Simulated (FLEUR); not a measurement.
# Magnetic state of MgCo3C from several starts, part 2 of 2

Aim: find out whether MgCo3C carries moments, and which collinear order costs least.

FLEUR MaX-R8.1; Wu-Cohen GGA; all-electron FLAPW, Dirac cores, scalar-relativistic bands. The settings are cheaper than careful work needs.

So far. Step 2 (Start 1: ferro +++): After 37 cycles the largest moment stands at 0.308 μB.

## (3) Run 2 (ferri ++-)

Reversing part of the moments tests the sign of the couplings between them.

The input, inp.xml:

```
<?xml version="1.0" encoding="UTF-8" standalone="no"?>
<fleurInput fleurInputVersion="0.39">
   <comment>
      MgCo3C
   </comment>
   <calculationSetup>
      <cutoffs Kmax="4.4" Gmax="13.2" GmaxXC="13.2" numbands="0"/>
      <scfLoop itmax="90" minDistance="0.00002" maxIterBroyd="15" imix="Anderson" alpha="0.05" precondParam="0.0" spinf="2.0" sdNocoIR="T"/>
      <coreElectrons ctail="T" frcor="F" kcrel="0" coretail_lmax="0"/>
      <xcFunctional name="wc" relativisticCorrections="F"/>
      <magnetism jspins="2"/>
      <soc l_soc="F" theta="0.0" phi="0.0" spav="F"/>
      <expertModes spex="0" secvar="F"/>
      <geometryOptimization l_f="F" forcealpha="1.0" forcemix="BFGS" epsdisp="0.00001" epsforce="0.00001"/>
      <ldaU l_linMix="F" mixParam="0.05" spinf="1.0"/>
   </calculationSetup>
   <cell>
      <bzIntegration valenceElectrons="65.0" mode="gauss" fermiSmearingEnergy="0.00918733">
         <kPointListSelection listName="default-1"/>
         <xi:include xmlns:xi="http://www.w3.org/2001/XInclude" href="kpts.xml"> </xi:include>
      </bzIntegration>
      <xi:include xmlns:xi="http://www.w3.org/2001/XInclude" href="sym.xml"> </xi:include>
      <bulkLattice scale="1.0">
         <bravaisMatrix>
            <row-1>    7.1098872219543692     0.0000000000000000     0.0000000000000000</row-1>
            <row-2>    0.0000000000000000     7.1098872219543692     0.0000000000000000</row-2>
            <row-3>    0.0000000000000000     0.0000000000000000     7.1098872219543692</row-3>
         </bravaisMatrix>
      </bulkLattice>
   </cell>
   <atomSpecies>
      <species name="Magnesium (Mg)" element="Mg" atomicNumber="12">
         <mtSphere radius="2.69" gridPoints="889" logIncrement="0.013"/>
         <atomicCutoffs lmax="10" lnonsphr="8"/>
         <electronConfig flipSpins="F">
            <coreConfig>(1s1/2)</coreConfig>
            <valenceConfig>(2s1/2) (2p1/2) (2p3/2) (3s1/2)</valenceConfig>
         </electronConfig>
         <energyParameters s="3" p="3" d="3" f="4"/>
         <lo type="SCLO" l="0" n="2" eDeriv="0"/>
         <lo type="SCLO" l="1" n="2" eDeriv="0"/>
      </species>
      <species name="Cobalt (Co2.001" element="Co" atomicNumber="27">
         <mtSphere radius="2.21" gridPoints="731" logIncrement="0.017"/>
         <atomicCutoffs lmax="8" lnonsphr="6"/>
         <electronConfig flipSpins="F">
            <coreConfig>(1s1/2) (2s1/2) (2p1/2) (2p3/2)</coreConfig>
            <valenceConfig>(3s1/2) (3p1/2) (3p3/2) (4s1/2) (3d3/2) (3d5/2)</valenceConfig>
            <stateOccupation state="(3d3/2)" spinUp="1.5005" spinDown="1.2995"/>
            <stateOccupation state="(3d5/2)" spinUp="3.0" spinDown="1.2"/>
         </electronConfig>
         <energyParameters s="4" p="4" d="3" f="4"/>
         <lo type="SCLO" l="0" n="3" eDeriv="0"/>
         <lo type="SCLO" l="1" n="3" eDeriv="0"/>
      </species>
      <species name="Cobalt (Co-2.001" element="Co" atomicNumber="27">
         <mtSphere radius="2.21" gridPoints="731" logIncrement="0.017"/>
         <atomicCutoffs lmax="8" lnonsphr="6"/>
         <electronConfig flipSpins="F">
            <coreConfig>(1s1/2) (2s1/2) (2p1/2) (2p3/2)</coreConfig>
            <valenceConfig>(3s1/2) (3p1/2) (3p3/2) (4s1/2) (3d3/2) (3d5/2)</valenceConfig>
            <stateOccupation state="(3d3/2)" spinUp="1.2995" spinDown="1.5005"/>
            <stateOccupation state="(3d5/2)" spinUp="1.2" spinDown="3.0"/>
         </electronConfig>
         <energyParameters s="4" p="4" d="3" f="4"/>
         <lo type="SCLO" l="0" n="3" eDeriv="0"/>
         <lo type="SCLO" l="1" n="3" eDeriv="0"/>
      </species>
      <species name="Carbon (C)" element="C" atomicNumber="6">
         <mtSphere radius="1.25" gridPoints="415" logIncrement="0.024"/>
         <atomicCutoffs lmax="6" lnonsphr="4"/>
         <electronConfig flipSpins="F">
            <coreConfig>(1s1/2)</coreConfig>
            <valenceConfig>(2s1/2) (2p1/2) (2p3/2)</valenceConfig>
            <stateOccupation state="(2p1/2)" spinUp="0.333333" spinDown="0.333333"/>
            <stateOccupation state="(2p3/2)" spinUp="0.666667" spinDown="0.666667"/>
         </electronConfig>
         <energyParameters s="2" p="2" d="3" f="4"/>
      </species>
   </atomSpecies>
   <atomGroups>
      <atomGroup species="Magnesium (Mg)">
         <relPos label="                   1">.0000000000 .0000000000 .0000000000</relPos>
         <force calculate="T" relaxXYZ="TTT"/>
      </atomGroup>
      <atomGroup species="Cobalt (Co2.001">
         <relPos label="                   2">.0000000000 1.000/2.000 1.000/2.000</relPos>
         <relPos label="                   3">1.000/2.000 .0000000000 1.000/2.000</relPos>
         <force calculate="T" relaxXYZ="TTT"/>
      </atomGroup>
      <atomGroup species="Cobalt (Co-2.001">
         <relPos label="                   4">1.000/2.000 1.000/2.000 .0000000000</relPos>
         <force calculate="T" relaxXYZ="TTT"/>
      </atomGroup>
      <atomGroup species="Carbon (C)">
         <relPos label="                   5">1.000/2.000 1.000/2.000 1.000/2.000</relPos>
         <force calculate="T" relaxXYZ="TTT"/>
      </atomGroup>
   </atomGroups>
   <output dos="F" band="F" slice="F">
      <bandDOS minEnergy="-.5*Htr" maxEnergy="0.5*Htr" sigma="0.015" storeEVData="T"/>
      <plotting iplot="0" polar="F">
         <plot TwoD="T" vec1="  1.0  0.0  0.0" vec2="  0.0  1.0  0.0" vec3="  0.0  0.0  1.0" zero="  0.0  0.0  0.0" file="plot"/>
      </plotting>
      <moessbauerParams electricFieldGradient="F" isomerShift="F" coreHyperfine="F" valenceHyperfine="F"/>
   </output>
</fleurInput>
```

The input, crystal.txt:

```
MgCo3C
&input film=F cartesian=F /
3.76239029000  0.00000000000  0.00000000000
0.00000000000  3.76239029000  0.00000000000
0.00000000000  0.00000000000  3.76239029000
1.8897261246
1.0 1.0 1.0

5
12 0.00000000000  0.00000000000  0.00000000000
27 0.00000000000  0.50000000000  0.50000000000 : 2.001
27 0.50000000000  0.00000000000  0.50000000000 : 2.001
27 0.50000000000  0.50000000000  0.00000000000 : -2.001
6 0.50000000000  0.50000000000  0.50000000000

&kpt div1=8 div2=8 div3=8 gamma=T /
```

On the command line:

```bash
$ OMP_NUM_THREADS=1 inpgen -f crystal.txt > inpgen.log  # inp.xml is then edited as shown
$ OMP_NUM_THREADS=1 mpirun -n 4 fleur_MPI > fleur.log
```

Log:

```text
[banner, memory and clock lines left out]
Welcome to FLEUR        (www.flapw.de)
      MaX-Release 8.1          (www.max-centre.eu)

 ========== k-point set info ==========
 Selected k-point list: default-1
 k-point list type: mesh
 0 x 0 x 0
 Number of k points: 76

 ------------Calculation Setup---------------------------
 Number of PE/node        :            4
 Number of OMP-threads    :            1
 k-points in parallel     :            4
 pe's per k-point         :            1
 No of k-point loops      :           19
 Eigenvalue solver        :       lapack
 Number of basis functions:          582
 Approximate size of matrices (H+S) per k-point:         0.005 GB
Nuclear radius smaller than smallest radial mesh point for atom type 4 -- skipping its core isomer shift
 Iteration:     1   Distance:      19.64325039 me/bohr^3
Nuclear radius smaller than smallest radial mesh point for atom type 4 -- skipping its core isomer shift
 Iteration:     2   Distance:      18.28463262 me/bohr^3
Nuclear radius smaller than smallest radial mesh point for atom type 4 -- skipping its core isomer shift
 Iteration:     3   Distance:      18.75772973 me/bohr^3
Nuclear radius smaller than smallest radial mesh point for atom type 4 -- skipping its core isomer shift
 Iteration:     4   Distance:      18.86643412 me/bohr^3
Nuclear radius smaller than smallest radial mesh point for atom type 4 -- skipping its core isomer shift
 Iteration:     5   Distance:      16.48377495 me/bohr^3
Nuclear radius smaller than smallest radial mesh point for atom type 4 -- skipping its core isomer shift
 Iteration:     6   Distance:       8.39437681 me/bohr^3
Nuclear radius smaller than smallest radial mesh point for atom type 4 -- skipping its core isomer shift
 Iteration:     7   Distance:       8.44480261 me/bohr^3
Nuclear radius smaller than smallest radial mesh point for atom type 4 -- skipping its core isomer shift
 Iteration:     8   Distance:       7.31554510 me/bohr^3
Nuclear radius smaller than smallest radial mesh point for atom type 4 -- skipping its core isomer shift
 Iteration:     9   Distance:       6.03306789 me/bohr^3
Nuclear radius smaller than smallest radial mesh point for atom type 4 -- skipping its core isomer shift
 Iteration:    10   Distance:       4.52194368 me/bohr^3
Nuclear radius smaller than smallest radial mesh point for atom type 4 -- skipping its core isomer shift
[... 32 iterations left out ...]
 Iteration:    43   Distance:       0.00033071 me/bohr^3
Nuclear radius smaller than smallest radial mesh point for atom type 4 -- skipping its core isomer shift
 Iteration:    44   Distance:       0.00032548 me/bohr^3
Nuclear radius smaller than smallest radial mesh point for atom type 4 -- skipping its core isomer shift
 Iteration:    45   Distance:       0.00024334 me/bohr^3
Nuclear radius smaller than smallest radial mesh point for atom type 4 -- skipping its core isomer shift
 Iteration:    46   Distance:       0.00023023 me/bohr^3
Nuclear radius smaller than smallest radial mesh point for atom type 4 -- skipping its core isomer shift
 Iteration:    47   Distance:       0.00015124 me/bohr^3
Nuclear radius smaller than smallest radial mesh point for atom type 4 -- skipping its core isomer shift
 Iteration:    48   Distance:       0.00012141 me/bohr^3
Nuclear radius smaller than smallest radial mesh point for atom type 4 -- skipping its core isomer shift
 Iteration:    49   Distance:       0.00007145 me/bohr^3
Nuclear radius smaller than smallest radial mesh point for atom type 4 -- skipping its core isomer shift
 Iteration:    50   Distance:       0.00006003 me/bohr^3
Nuclear radius smaller than smallest radial mesh point for atom type 4 -- skipping its core isomer shift
 Iteration:    51   Distance:       0.00003553 me/bohr^3
Nuclear radius smaller than smallest radial mesh point for atom type 4 -- skipping its core isomer shift
 Iteration:    52   Distance:       0.00001941 me/bohr^3

 ********************************************************************
 Run finished successfully
 Stop message:
   all done
 ********************************************************************

--- out.xml (last complete iteration) ---
<iteration numberForCurrentRun="   52" overallNumber="   52">
         [... left out ...]
         <FermiEnergy value="0.3585666057" units="Htr"/>
         <valenceDensity>
            <mtCharges spin="1">
               <mtCharge atomType="1" total="4.7531001" s="1.2733006" p="3.3219185" d="0.1166079" f="0.0284773"/>
               <mtCharge atomType="2" total="8.1602006" s="1.1715304" p="3.1968864" d="3.7700841" f="0.0164033"/>
               <mtCharge atomType="3" total="8.1602010" s="1.1715305" p="3.1968865" d="3.7700844" f="0.0164033"/>
               <mtCharge atomType="4" total="0.8283181" s="0.2941732" p="0.5252373" d="0.0080792" f="0.0007282"/>
            </mtCharges>
            <mtCharges spin="2">
               <mtCharge atomType="1" total="4.7840267" s="1.2793543" p="3.3393664" d="0.1236046" f="0.0293131"/>
               <mtCharge atomType="2" total="7.8517268" s="1.1723730" p="3.2018399" d="3.4553727" f="0.0167184"/>
               <mtCharge atomType="3" total="7.8517261" s="1.1723729" p="3.2018396" d="3.4553723" f="0.0167183"/>
               <mtCharge atomType="4" total="0.8450134" s="0.2958660" p="0.5399803" d="0.0083556" f="0.0007196"/>
            </mtCharges>
            <spinDependentCharge spin="1" total="32.9106861" interstitial="2.8486657" mtSpheres="30.0620204"/>
            <spinDependentCharge spin="2" total="32.0893144" interstitial="2.9050945" mtSpheres="29.1842199"/>
            <totalCharge value="65.0000004752"/>
         </valenceDensity>
         [... left out ...]
         <magneticMomentsInMTSpheres units="muBohr">
            <globalMagMoment atomType="1" vec="0.00000   0.00000  -0.03093"/>
            <localMagMoment atomType="1" vec="0.00000   0.00000  -0.03093"/>
            <globalMagMoment atomType="2" vec="0.00000   0.00000   0.30847"/>
            <localMagMoment atomType="2" vec="0.00000   0.00000   0.30847"/>
            <globalMagMoment atomType="3" vec="0.00000   0.00000   0.30847"/>
            <localMagMoment atomType="3" vec="0.00000   0.00000   0.30847"/>
            <globalMagMoment atomType="4" vec="0.00000   0.00000  -0.01670"/>
            <localMagMoment atomType="4" vec="0.00000   0.00000  -0.01670"/>
         </magneticMomentsInMTSpheres>
         [... left out ...]
         <totalEnergy value="    -4417.4173021015" units="Htr">
            <sumOfEigenvalues value="    -2525.9646814251">
               <coreElectrons value="-2471.7702511477"/>
               <valenceElectrons value="-54.1944302774"/>
            </sumOfEigenvalues>
            <densityCoulombPotentialIntegral value="-6744.8205808346"/>
            <densityEffectivePotentialIntegral value="-7005.1450164218"/>
            <chargeDenXCDenIntegral value="-199.5417312092"/>
            <FockExchangeEnergyValence value="0.0000000000"/>
            <FockExchangeEnergyCore value="0.0000000000"/>
         [... left out ...]
            <tkbTimesEntropy value="0.0000000000"/>
            <freeEnergy value="-4417.4173021015"/>
            <extrapolationTo0K value="-4417.4173021015"/>
         </totalEnergy>
         <densityConvergence units="me/bohr^3">
            <chargeDensity spin="1" distance="0.0000113287"/>
            <chargeDensity spin="2" distance="0.0000106384"/>
            <overallChargeDensity distance="0.0000103116"/>
            <spinDensity distance="0.0000194088"/>
         </densityConvergence>
      </iteration>
```

Elapsed: 2.5 min, on 4 MPI ranks of AMD EPYC 9R45, shared host; peak memory 0.41 GiB.

Spin moment in the muffin-tin sphere by atom:

| atom | spin moment in the muffin-tin sphere (μB) |
| --- | --- |
| Mg1 | -0.031 |
| Co2 | 0.308 |
| Co3 | 0.308 |
| Co4 | 0.308 |
| C5 | -0.017 |

Read from the output:

- free energy: -120204.0484 eV
- program's band gap on this mesh (in a metal only a level spacing): 0 eV
- magnetization: 0.8214 μB
- final state: ferromagnetic

The typed pattern was not kept: a seeded moment turned or collapsed.

It lies level with the first start, and its largest moment is 0.308 μB against 0.308 μB.

## (4) Order 3, typed as no spin polarisation

A spinless run gives the zero against which the gain from the moments is read.

inp.xml, as its differences from that of step 3:

```diff
@@ -10,3 +10,3 @@
       <xcFunctional name="wc" relativisticCorrections="F"/>
-      <magnetism jspins="2"/>
+      <magnetism jspins="1"/>
       <soc l_soc="F" theta="0.0" phi="0.0" spav="F"/>
@@ -42,3 +42,3 @@
       </species>
-      <species name="Cobalt (Co2.001" element="Co" atomicNumber="27">
+      <species name="Cobalt (Co)" element="Co" atomicNumber="27">
          <mtSphere radius="2.21" gridPoints="731" logIncrement="0.017"/>
@@ -48,17 +48,4 @@
             <valenceConfig>(3s1/2) (3p1/2) (3p3/2) (4s1/2) (3d3/2) (3d5/2)</valenceConfig>
-            <stateOccupation state="(3d3/2)" spinUp="1.5005" spinDown="1.2995"/>
-            <stateOccupation state="(3d5/2)" spinUp="3.0" spinDown="1.2"/>
-         </electronConfig>
-         <energyParameters s="4" p="4" d="3" f="4"/>
-         <lo type="SCLO" l="0" n="3" eDeriv="0"/>
-         <lo type="SCLO" l="1" n="3" eDeriv="0"/>
-      </species>
-      <species name="Cobalt (Co-2.001" element="Co" atomicNumber="27">
-         <mtSphere radius="2.21" gridPoints="731" logIncrement="0.017"/>
-         <atomicCutoffs lmax="8" lnonsphr="6"/>
-         <electronConfig flipSpins="F">
-            <coreConfig>(1s1/2) (2s1/2) (2p1/2) (2p3/2)</coreConfig>
-            <valenceConfig>(3s1/2) (3p1/2) (3p3/2) (4s1/2) (3d3/2) (3d5/2)</valenceConfig>
-            <stateOccupation state="(3d3/2)" spinUp="1.2995" spinDown="1.5005"/>
-            <stateOccupation state="(3d5/2)" spinUp="1.2" spinDown="3.0"/>
+            <stateOccupation state="(3d3/2)" spinUp="1.400000" spinDown="1.400000"/>
+            <stateOccupation state="(3d5/2)" spinUp="2.100000" spinDown="2.100000"/>
          </electronConfig>
@@ -85,8 +72,5 @@
       </atomGroup>
-      <atomGroup species="Cobalt (Co2.001">
+      <atomGroup species="Cobalt (Co)">
          <relPos label="                   2">.0000000000 1.000/2.000 1.000/2.000</relPos>
          <relPos label="                   3">1.000/2.000 .0000000000 1.000/2.000</relPos>
-         <force calculate="T" relaxXYZ="TTT"/>
-      </atomGroup>
-      <atomGroup species="Cobalt (Co-2.001">
          <relPos label="                   4">1.000/2.000 1.000/2.000 .0000000000</relPos>
```

The input, crystal.txt:

```
MgCo3C
&input film=F cartesian=F /
3.76239029000  0.00000000000  0.00000000000
0.00000000000  3.76239029000  0.00000000000
0.00000000000  0.00000000000  3.76239029000
1.8897261246
1.0 1.0 1.0

5
12 0.00000000000  0.00000000000  0.00000000000
27 0.00000000000  0.50000000000  0.50000000000
27 0.50000000000  0.00000000000  0.50000000000
27 0.50000000000  0.50000000000  0.00000000000
6 0.50000000000  0.50000000000  0.50000000000

&kpt div1=8 div2=8 div3=8 gamma=T /
```

Log:

```text
[banner, memory and clock lines left out]
Welcome to FLEUR        (www.flapw.de)
      MaX-Release 8.1          (www.max-centre.eu)

 ========== k-point set info ==========
 Selected k-point list: default-1
 k-point list type: mesh
 0 x 0 x 0
 Number of k points: 36

 [... set-up left out ...]
 Iteration:     1   Distance:      20.70035580 me/bohr^3
Nuclear radius smaller than smallest radial mesh point for atom type 3 -- skipping its core isomer shift
 Iteration:     2   Distance:      18.47159368 me/bohr^3
[...]
[... left out ...]
         <FermiEnergy value="0.3574114187" units="Htr"/>
         [... left out ...]
         <totalEnergy value="    -4417.4160875684" units="Htr">
            <sumOfEigenvalues value="    -2525.9770999054">
               <coreElectrons value="-2471.7789440317"/>
               <valenceElectrons value="-54.1981558737"/>
            </sumOfEigenvalues>
         [... left out ...]
            <freeEnergy value="-4417.4160875684"/>
            <extrapolationTo0K value="-4417.4160875684"/>
         </totalEnergy>
         <densityConvergence units="me/bohr^3">
            <chargeDensity spin="1" distance="0.0000055638"/>
         </densityConvergence>
      </iteration>
```

Run time: 16 s. Hardware: 4 MPI ranks; peak memory 0.28 GiB.

Numbers from this step:

* free energy: -120204.0154 eV
* program's band gap on this mesh (in a metal only a level spacing): 0 eV
* final state: non-magnetic (no spin polarisation)

It lies 11.0 meV a seeded atom over the first start.

## (5) Ranking

Free energies are divided by the number of seeded atoms.

Orders:

| start | final state | typed order kept | energy over the lowest (meV a seeded atom) | largest sphere moment (μB) | net moment (μB a primitive cell) | mesh matched | CPU time (s) |
| --- | --- | --- | --- | --- | --- | --- | --- |
| ferro +++ | ferromagnetic | yes | 0 | 0.3085 | 0.8214 | yes | 223.8 |
| ferri ++- | ferromagnetic | no | 7.75e-4 | 0.3085 | 0.8214 | yes | 606.2 |
| no spin polarisation | non-magnetic | - | 11.02 | 0 | 0 | yes | 64.68 |

## (6) Summary of results

```yaml
lowest_state_found: ferromagnetic (typed ferro +++)
largest_site_spin_moment: 0.308 μB
next_finished_state: non-magnetic, 11.0 meV a seeded atom higher
energy_gained_by_spin_polarisation: 11.0 meV a seeded atom
```

**Reading.** The lowest state found is ferromagnetic, reached from the start ferro +++, with moments up to 0.308 μB. Spin polarisation gains little, as in a weak itinerant magnet. 1 start left the typed pattern (a sign turned, or a seeded moment died or shrank under 0.15 μB), so such an energy belongs to the state reached, not the one typed. This is the lowest of 3 finished starts, no proof of the ground state. The smearing is not Fermi–Dirac, so its width is no temperature.

[Logs and program files are shortened in this print: banners, set-up blocks, solver, clock and traceback lines can be left out without a mark of their own.]

[Logs are printed without paths, hosts, clocks, repeated set-up lines and the standing remarks that a program may print on its own settings, such as how far it seeks lower states.]

[Hosts, paths, dates, database ids (printed as entryN), source tags and the programs' standing remarks are cut or masked in the printed files.]

[Where a cell is said to come from a database of computed structures, the database is the Materials Project.]
